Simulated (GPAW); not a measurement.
**Cost against accuracy in the optics of HfB**

Settings are changed, step by step, from a base run on HfB.

Method: DFT, revPBE, plane-wave PAW (GPAW data sets), scalar-relativistic, RPA, optical limit, in GPAW 26.7.0.

## (1) The structure

Symmetry: Fm-3m, No. 225, cubic system. Conventional cell: a = 4.620 Å, b = 4.620 Å, c = 4.620 Å, α = 90.00°, β = 90.00°, γ = 90.00°. Nearest to Hf lie 6 B at 2.31 Å. B has 6 Hf at 2.31 Å nearest. Farther neighbours are not listed.

## (2) Ground state

The self-consistent density comes first; it also tells whether there is a gap, which decides the occupations and the need for a Drude term.

This step: DFT, revPBE, plane-wave PAW (GPAW data sets), scalar-relativistic, ground state (GPAW 26.7.0).

gs.py

```python
from ase import Atoms
from ase.dft.bandgap import bandgap
from gpaw import GPAW, PW, FermiDirac

atoms = Atoms(['Hf', 'B'],
              cell=[[0.00000000, 2.31000000, 2.31000000],
                    [2.31000000, 0.00000000, 2.31000000],
                    [2.31000000, 2.31000000, 0.00000000]],
              scaled_positions=[[0.50000000, 0.50000000, 0.50000000],
                                [0.00000000, 0.00000000, 0.00000000]],
              pbc=[True, True, True])
atoms.calc = GPAW(mode=PW(500), xc='revPBE', kpts={'size': (8, 8, 8), 'gamma': True},
                  occupations=FermiDirac(0.05), maxiter=150, txt='gs.txt')
print('energy (eV)', atoms.get_potential_energy())
print('Fermi level (eV)', atoms.calc.get_fermi_level())
print('valence electrons', atoms.calc.get_number_of_electrons())
print('gap (eV)', bandgap(atoms.calc, output=None)[0])
print('direct gap (eV)', bandgap(atoms.calc, direct=True, output=None)[0])
atoms.calc.write('gs.gpw')
```

Command:

```console
OMP_NUM_THREADS=1 python gs.py
```

Numbers of over 12 decimals in the logs are rounded to 6 here.

The program printed:

```text
__  _  _
 | _ |_)|_||  |
 |__||  | ||/\| - 26.7.0

Versions:
  Python: 3.12.14
  ASE:    3.29.0
  Numpy:  2.5.5
  Scipy:  1.18.1
  Libxc:  7.0.0

Input parameters:
  mode=PW(ecut=500.0),
  kpts=MonkhorstPack(size=(8, 8, 8), gamma=True),
  maxiter=150,
  occupations=Occupations(name='fermi-dirac', width=0.05, fixmagmom=False),
  xc=XC(name='revPBE')

Diagonalizing LCAO Hamiltonian
Converting LCAO to pw mode

[...]
| band index |      eig [eV] | occ [0-2] |
|          0 |       -49.141 |     2.000 |
|          1 |       -17.860 |     2.000 |
|          2 |       -17.860 |     2.000 |
[...]
|         11 |        14.741 |     0.000 |
|         12 |        14.741 |     0.000 |

No gap
No difference between direct/indirect transitions

--- standard output ---
energy (eV) -13.937600
Fermi level (eV) 10.570173
valence electrons 15.0
gap (eV) 0.0
direct gap (eV) 0.0
[key lines of the parts left out:]
Converged in 8 steps
Free energy:     -13.943091
dipole moment: (-7.107097, -7.107097, -7.107097)  # |e|*Ang
```

Elapsed: 5.6 s, on 1 thread of Arm Neoverse V2, shared host; peak memory 0.13 GiB.

This step gave:

* energy: -13.94 eV
* Fermi energy: 10.57 eV
* electrons: 15

There are states at the Fermi level within the smearing, so the occupations stay smeared and the carriers get a Drude term.

## (3) Bands for the response

The response needs many more empty bands than the density does.

This step: DFT, revPBE, plane-wave PAW (GPAW data sets), scalar-relativistic, bands at fixed density (GPAW 26.7.0).

nscf.py

```python
from ase.dft.bandgap import bandgap
from gpaw import GPAW, FermiDirac

calc = GPAW('gs.gpw').fixed_density(kpts={'size': (18, 18, 18), 'gamma': True}, nbands=24, convergence={'bands': 18},
                                    occupations=FermiDirac(0.05), txt='nscf.txt')
print('gap (eV)', bandgap(calc, output=None)[0])
print('direct gap (eV)', bandgap(calc, direct=True, output=None)[0])
calc.write('full.gpw', mode='all')
```

Command:

```console
OMP_NUM_THREADS=1 python nscf.py
```

The program printed:

```text
Diagonalizing LCAO Hamiltonian
Converting LCAO to pw mode
convergence criteria:
- Maximum integral of absolute [eigenst]ate change: 4e-08 eV^2 / valence electron
maximum number of iterations: 150

SCF iterations
|iter     |      energy | eigst |  dens |
|iter:   1||             | +2.26 |       |
|iter:   2||             | +0.01 |       |
|iter:   3||             | -1.84 |       |
|iter:   4||             | -4.07 |       |
|iter:   5||             | -5.83 |       |
|iter:   6||             | -7.43c|       |
SCF steps: 6
  __  _  _
 | _ |_)|_||  |
 |__||  | ||/\| - 26.7.0

Versions:
  Python: 3.12.14
  ASE:    3.29.0
  Numpy:  2.5.5
  Scipy:  1.18.1
  Libxc:  7.0.0

Input parameters:
  mode=PW(ecut=500.0),
  convergence={'bands': 18},
  gpts=array([18, 18, 18]),
  kpts=MonkhorstPack(size=(18, 18, 18), gamma=True),
  maxiter=150,
  nbands=24,
  occupations=Occupations(name='fermi-dirac', width=0.05, fixmagmom=False),
  parallel={},
  xc=XC(name='revPBE')

--- standard output ---
gap (eV) 0.0
direct gap (eV) 0.0
```

Elapsed: 36 s, on 1 thread; peak memory 0.21 GiB.

## (4) Dielectric function, RPA

Local fields let the induced charge screen the field inside the cell, which as a rule lowers ε, most along directions where the density is uneven.

This step: DFT, revPBE, plane-wave PAW (GPAW data sets), scalar-relativistic, RPA, optical limit (GPAW 26.7.0).

df.py

```python
from gpaw.response.df import DielectricFunction

df = DielectricFunction('full.gpw', frequencies={'type': 'nonlinear', 'domega0': 0.03, 'omega2': 8},
                        ecut=50,
                        eta=0.1,
                        nbands=18,
                        rate=0.2,
                        txt='df.txt')
for direction in ['x']:
    df.get_dielectric_function(xc='RPA', direction=direction, filename=f'df_{direction}.csv')
```

Command:

```console
OMP_NUM_THREADS=1 python df.py
```

The program printed:

```text
Using integrator: PointIntegrator
NonLinearFrequencyDescriptor(from 0.000 to 85.358 eV, 526 points)
Nonperiodic BCs:  [False False False]
Using integrator: PointIntegrator
NonLinearFrequencyDescriptor(from 0.000 to 85.358 eV, 526 points)
Nonperiodic BCs:  [False False False]
Using integrator: PointIntegrator

Calculating chi0 body with:
    Ground state adapter containing:
    Number of spins: 1
    Number of kpoints: 5832
    Number of irreducible kpoints: 195
    Number of completely occupied states: 5
    Number of partially occupied states: 8

[...]
Integral kind: spectral function wings

Calculating drude chi0 with:
    Number of frequency points:526
    Plasma frequency decay rate: 0.2 eV

    Ground state adapter containing:
    Number of spins: 1
    Number of kpoints: 5832
    Number of irreducible kpoints: 195
    Number of completely occupied states: 5
    Number of partially occupied states: 8

Symmetries of q_c:
    Direct symmetries (Uq -> q): 48
    Indirect symmetries (TUq -> q): 0
In total 48 allowed symmetries.

195 groups of equivalent kpoints. 96.656379% reduction.

Integral kind: intraband
Plasma frequency:
[[7.16-0.j 0.  +0.j 0.  +0.j]
 [0.  +0.j 7.16-0.j 0.  +0.j]
 [0.  +0.j 0.  +0.j 7.16-0.j]]
```

The job ended after 10 s (1 thread; peak memory 0.23 GiB).

The Im ε, E ∥ x has structure finer than the step of the table below, so its rows give means over 0.5 eV, whole bins alone (the curve runs from 0.619 to 15.0 eV). Peaks (eV: height): 3.72: 9.48, 8.96: 7.60.

Sum at mesh points, not converged in k. Table of Im ε, E ∥ x by photon energy; means over each step:

| photon energy (eV) | Im ε, E ∥ x |
| --- | --- |
| 1.0 | 33.1 |
| 1.5 | 16.4 |
| 2.0 | 10.5 |
| 2.5 | 8.69 |
| 3.0 | 7.89 |
| 3.5 | 9.08 |
| 4.0 | 8.65 |
| 4.5 | 7.45 |
| 5.0 | 6.92 |
| 5.5 | 6.79 |
| 6.0 | 6.91 |
| 6.5 | 6.88 |
| 7.0 | 6.47 |
| 7.5 | 4.94 |
| 8.0 | 4.40 |
| 8.5 | 5.80 |
| 9.0 | 6.94 |
| 9.5 | 4.15 |
| 10.0 | 3.52 |
| 10.5 | 3.50 |
| 11.0 | 3.36 |
| 11.5 | 3.57 |
| 12.0 | 3.57 |
| 12.5 | 3.81 |
| 13.0 | 3.00 |
| 13.5 | 1.87 |
| 14.0 | 1.38 |
| 14.5 | 1.35 |

## (5) ALDA kernel

The adiabatic LDA kernel adds short-range exchange and correlation to the response; in crystals it binds no excitons.

This step: DFT, revPBE, plane-wave PAW (GPAW data sets), scalar-relativistic, linear-response TDDFT with the ALDA kernel, optical limit (GPAW 26.7.0).

df.py, as its differences from that of step 4:

```diff
@@ -9,2 +9,2 @@
 for direction in ['x']:
-    df.get_dielectric_function(xc='RPA', direction=direction, filename=f'df_{direction}.csv')
+    df.get_dielectric_function(xc='ALDA', direction=direction, filename=f'df_{direction}.csv')
```

Command:

```console
OMP_NUM_THREADS=1 python df.py
```

The program printed:

```text
Using integrator: PointIntegrator
NonLinearFrequencyDescriptor(from 0.000 to 85.358 eV, 526 points)
Nonperiodic BCs:  [False False False]
Using integrator: PointIntegrator
NonLinearFrequencyDescriptor(from 0.000 to 85.358 eV, 526 points)
Nonperiodic BCs:  [False False False]
Using integrator: PointIntegrator

Calculating chi0 body with:
    Ground state adapter containing:
    Number of spins: 1
    Number of kpoints: 5832
    Number of irreducible kpoints: 195
    Number of completely occupied states: 5
    Number of partially occupied states: 8

[...]
Integral kind: spectral function wings

Calculating drude chi0 with:
    Number of frequency points:526
    Plasma frequency decay rate: 0.2 eV

    Ground state adapter containing:
    Number of spins: 1
    Number of kpoints: 5832
    Number of irreducible kpoints: 195
    Number of completely occupied states: 5
    Number of partially occupied states: 8

Symmetries of q_c:
    Direct symmetries (Uq -> q): 48
    Indirect symmetries (TUq -> q): 0
In total 48 allowed symmetries.

195 groups of equivalent kpoints. 96.656379% reduction.

Integral kind: intraband
Plasma frequency:
[[7.16-0.j 0.  +0.j 0.  +0.j]
 [0.  +0.j 7.16-0.j 0.  +0.j]
 [0.  +0.j 0.  +0.j 7.16-0.j]]
```

The job ended after 11 s (1 thread; peak memory 0.42 GiB).

The Im ε has structure finer than the step of the table below, so its rows give means over 0.5 eV, whole bins alone (the curve runs from 0.619 to 15.0 eV). Peaks (eV: height): base run 3.72: 9.48, 8.96: 7.60; ALDA kernel 3.72: 9.47, 8.96: 7.53.

The runs together. The Im ε by photon energy; means over each step:

| photon energy (eV) | base run | ALDA kernel |
| --- | --- | --- |
| 1.0 | 33.1 | 33.1 |
| 1.5 | 16.4 | 16.4 |
| 2.0 | 10.5 | 10.5 |
| 2.5 | 8.69 | 8.68 |
| 3.0 | 7.89 | 7.88 |
| 3.5 | 9.08 | 9.07 |
| 4.0 | 8.65 | 8.64 |
| 4.5 | 7.45 | 7.44 |
| 5.0 | 6.92 | 6.91 |
| 5.5 | 6.79 | 6.79 |
| 6.0 | 6.91 | 6.91 |
| 6.5 | 6.88 | 6.88 |
| 7.0 | 6.47 | 6.47 |
| 7.5 | 4.94 | 4.94 |
| 8.0 | 4.40 | 4.40 |
| 8.5 | 5.80 | 5.78 |
| 9.0 | 6.94 | 6.87 |
| 9.5 | 4.15 | 4.12 |
| 10.0 | 3.52 | 3.51 |
| 10.5 | 3.50 | 3.51 |
| 11.0 | 3.36 | 3.36 |
| 11.5 | 3.57 | 3.56 |
| 12.0 | 3.57 | 3.58 |
| 12.5 | 3.81 | 3.84 |
| 13.0 | 3.00 | 3.02 |
| 13.5 | 1.87 | 1.88 |
| 14.0 | 1.38 | 1.39 |
| 14.5 | 1.35 | 1.34 |

## (6) Broadening, 0.5 eV

The broadening is typed; it stands in for lifetimes and for the finite mesh, and it sets peak heights.

This step: DFT, revPBE, plane-wave PAW (GPAW data sets), scalar-relativistic, RPA, optical limit (GPAW 26.7.0).

df.py

```python
from gpaw.response.df import DielectricFunction

df = DielectricFunction('full.gpw', frequencies={'type': 'nonlinear', 'domega0': 0.03, 'omega2': 8},
                        ecut=50,
                        eta=0.5,
                        nbands=18,
                        rate=0.2,
                        txt='df.txt')
for direction in ['x']:
    df.get_dielectric_function(xc='RPA', direction=direction, filename=f'df_{direction}.csv')
```

Command:

```console
OMP_NUM_THREADS=1 python df.py
```

The program printed:

```text
Using integrator: PointIntegrator
NonLinearFrequencyDescriptor(from 0.000 to 85.358 eV, 526 points)
Nonperiodic BCs:  [False False False]
Using integrator: PointIntegrator
NonLinearFrequencyDescriptor(from 0.000 to 85.358 eV, 526 points)
Nonperiodic BCs:  [False False False]
Using integrator: PointIntegrator

Calculating chi0 body with:
    Ground state adapter containing:
    Number of spins: 1
    Number of kpoints: 5832
    Number of irreducible kpoints: 195
    Number of completely occupied states: 5
    Number of partially occupied states: 8

[...]
Integral kind: spectral function wings

Calculating drude chi0 with:
    Number of frequency points:526
    Plasma frequency decay rate: 0.2 eV

    Ground state adapter containing:
    Number of spins: 1
    Number of kpoints: 5832
    Number of irreducible kpoints: 195
    Number of completely occupied states: 5
    Number of partially occupied states: 8

Symmetries of q_c:
    Direct symmetries (Uq -> q): 48
    Indirect symmetries (TUq -> q): 0
In total 48 allowed symmetries.

195 groups of equivalent kpoints. 96.656379% reduction.

Integral kind: intraband
Plasma frequency:
[[7.16-0.j 0.  +0.j 0.  +0.j]
 [0.  +0.j 7.16-0.j 0.  +0.j]
 [0.  +0.j 0.  +0.j 7.16-0.j]]
```

Run time: 10 s. Hardware: 1 thread; peak memory 0.23 GiB.

The Im ε has structure finer than the step of the table below, so its rows give means over 0.5 eV, whole bins alone (the curve runs from 0.619 to 15.0 eV). Peaks (eV: height): base run 3.72: 9.48, 8.96: 7.60.

The runs together. Im ε against photon energy; means over each step:

| photon energy (eV) | base run | broadening, 0.5 eV |
| --- | --- | --- |
| 1.0 | 33.1 | 30.6 |
| 1.5 | 16.4 | 14.6 |
| 2.0 | 10.5 | 10.1 |
| 2.5 | 8.69 | 8.32 |
| 3.0 | 7.89 | 7.82 |
| 3.5 | 9.08 | 7.87 |
| 4.0 | 8.65 | 7.62 |
| 4.5 | 7.45 | 7.10 |
| 5.0 | 6.92 | 6.74 |
| 5.5 | 6.79 | 6.51 |
| 6.0 | 6.91 | 6.41 |
| 6.5 | 6.88 | 6.25 |
| 7.0 | 6.47 | 5.83 |
| 7.5 | 4.94 | 5.18 |
| 8.0 | 4.40 | 4.92 |
| 8.5 | 5.80 | 5.28 |
| 9.0 | 6.94 | 5.34 |
| 9.5 | 4.15 | 4.45 |
| 10.0 | 3.52 | 3.81 |
| 10.5 | 3.50 | 3.56 |
| 11.0 | 3.36 | 3.44 |
| 11.5 | 3.57 | 3.40 |
| 12.0 | 3.57 | 3.36 |
| 12.5 | 3.81 | 3.24 |
| 13.0 | 3.00 | 2.74 |
| 13.5 | 1.87 | 2.10 |
| 14.0 | 1.38 | 1.67 |
| 14.5 | 1.35 | 1.44 |

## (7) Local-field cutoff, 130 eV

The size of the dielectric matrix is changed.

df.py, as its differences from that of step 6:

```diff
@@ -3,4 +3,4 @@
 df = DielectricFunction('full.gpw', frequencies={'type': 'nonlinear', 'domega0': 0.03, 'omega2': 8},
-                        ecut=50,
-                        eta=0.5,
+                        ecut=130,
+                        eta=0.1,
                         nbands=18,
```

Command:

```console
OMP_NUM_THREADS=1 python df.py
```

The program printed:

```text
Using integrator: PointIntegrator
NonLinearFrequencyDescriptor(from 0.000 to 85.358 eV, 526 points)
Nonperiodic BCs:  [False False False]
Using integrator: PointIntegrator
NonLinearFrequencyDescriptor(from 0.000 to 85.358 eV, 526 points)
Nonperiodic BCs:  [False False False]
Using integrator: PointIntegrator

Calculating chi0 body with:
    Ground state adapter containing:
    Number of spins: 1
    Number of kpoints: 5832
    Number of irreducible kpoints: 195
    Number of completely occupied states: 5
    Number of partially occupied states: 8

[...]
Integral kind: spectral function wings

Calculating drude chi0 with:
    Number of frequency points:526
    Plasma frequency decay rate: 0.2 eV

    Ground state adapter containing:
    Number of spins: 1
    Number of kpoints: 5832
    Number of irreducible kpoints: 195
    Number of completely occupied states: 5
    Number of partially occupied states: 8

Symmetries of q_c:
    Direct symmetries (Uq -> q): 48
    Indirect symmetries (TUq -> q): 0
In total 48 allowed symmetries.

195 groups of equivalent kpoints. 96.656379% reduction.

Integral kind: intraband
Plasma frequency:
[[7.16-0.j 0.  +0.j 0.  +0.j]
 [0.  +0.j 7.16-0.j 0.  +0.j]
 [0.  +0.j 0.  +0.j 7.16-0.j]]
```

Elapsed: 12 s, on 1 thread; peak memory 0.33 GiB.

The runs together. Table of Im ε by photon energy; read off at these points:

| photon energy (eV) | base run | local-field cutoff, 130 eV |
| --- | --- | --- |
| 0.750 | 58.6 | 58.5 |
| 1.000 | 31.6 | 31.4 |
| 1.250 | 20.2 | 20.1 |
| 1.500 | 17.3 | 17.2 |
| 1.750 | 12.2 | 12.1 |
| 2.000 | 10.8 | 10.6 |
| 2.250 | 9.01 | 8.86 |
| 2.500 | 8.62 | 8.44 |
| 2.750 | 8.44 | 8.29 |
| 3.000 | 7.57 | 7.46 |
| 3.250 | 9.20 | 9.09 |
| 3.500 | 8.80 | 8.68 |
| 3.750 | 9.36 | 9.26 |
| 4.000 | 9.33 | 9.23 |
| 4.250 | 7.04 | 6.91 |
| 4.500 | 7.37 | 7.24 |
| 4.750 | 7.88 | 7.77 |
| 5.000 | 6.95 | 6.79 |
| 5.250 | 6.94 | 6.78 |
| 5.318 | 7.48 | 7.33 |
| 5.500 | 6.80 | 6.64 |
| 5.750 | 6.84 | 6.62 |
| 5.816 | 7.21 | 6.99 |
| 6.000 | 6.73 | 6.51 |
| 6.250 | 7.13 | 6.92 |
| 6.500 | 6.95 | 6.70 |
| 6.750 | 6.74 | 6.43 |
| 7.000 | 6.77 | 6.48 |
| 7.250 | 5.62 | 5.39 |
| 7.500 | 4.86 | 4.56 |
| 7.750 | 4.55 | 4.23 |
| 8.000 | 4.17 | 3.82 |
| 8.250 | 4.99 | 4.52 |
| 8.500 | 5.58 | 4.97 |
| 8.750 | 6.88 | 6.17 |
| 8.959 | 7.59 | 7.03 |
| 9.000 | 7.47 | 7.02 |
| 9.250 | 5.63 | 5.73 |
| 9.500 | 3.79 | 3.85 |
| 9.750 | 3.71 | 3.70 |
| 10.000 | 3.48 | 3.44 |
| 10.250 | 3.49 | 3.45 |
| 10.500 | 3.54 | 3.49 |
| 10.750 | 3.37 | 3.36 |
| 11.000 | 3.28 | 3.22 |
| 11.250 | 3.66 | 3.60 |
| 11.500 | 3.53 | 3.50 |
| 11.750 | 3.57 | 3.48 |
| 12.000 | 3.41 | 3.29 |
| 12.250 | 3.70 | 3.62 |
| 12.500 | 3.90 | 3.84 |
| 12.750 | 3.86 | 3.89 |
| 13.000 | 2.84 | 2.94 |
| 13.250 | 2.34 | 2.43 |
| 13.500 | 1.77 | 1.82 |
| 13.750 | 1.58 | 1.64 |
| 14.000 | 1.39 | 1.42 |
| 14.250 | 1.24 | 1.27 |
| 14.500 | 1.33 | 1.33 |
| 14.750 | 1.52 | 1.54 |

## (8) What came out

What this shows: The carriers' damping of 0.2 eV is typed, not computed; it shapes the response at the lowest energies. Spin-orbit coupling is left out although heavy atoms are present. In this version of GPAW the matrix elements of the optical limit are incomplete, which can lower ε − 1 by up to a tenth where first-row anions or d states rule, and shift it by more in d metals. GPAW's carrier term has the form −ωp²/(ω + i·rate)², which damps like twice the rate and fails at low energy, so the curves leave the lowest energies out. In the base run the sum runs over mesh points 0.13 Å⁻¹ apart with no interpolation, so peaks are partly noise of the mesh, and the Drude plasma energy, a sum over the Fermi surface, isn't converged.

[Machine, clock and banner lines and Python warnings are left out of the logs.]

[Logs are printed without paths, hosts, clocks, repeated set-up lines and the standing remarks that a program may print on its own settings, such as how far it seeks lower states.]

[Hosts, paths, dates, database ids (printed as entryN), source tags and the programs' standing remarks are cut or masked in the printed files.]
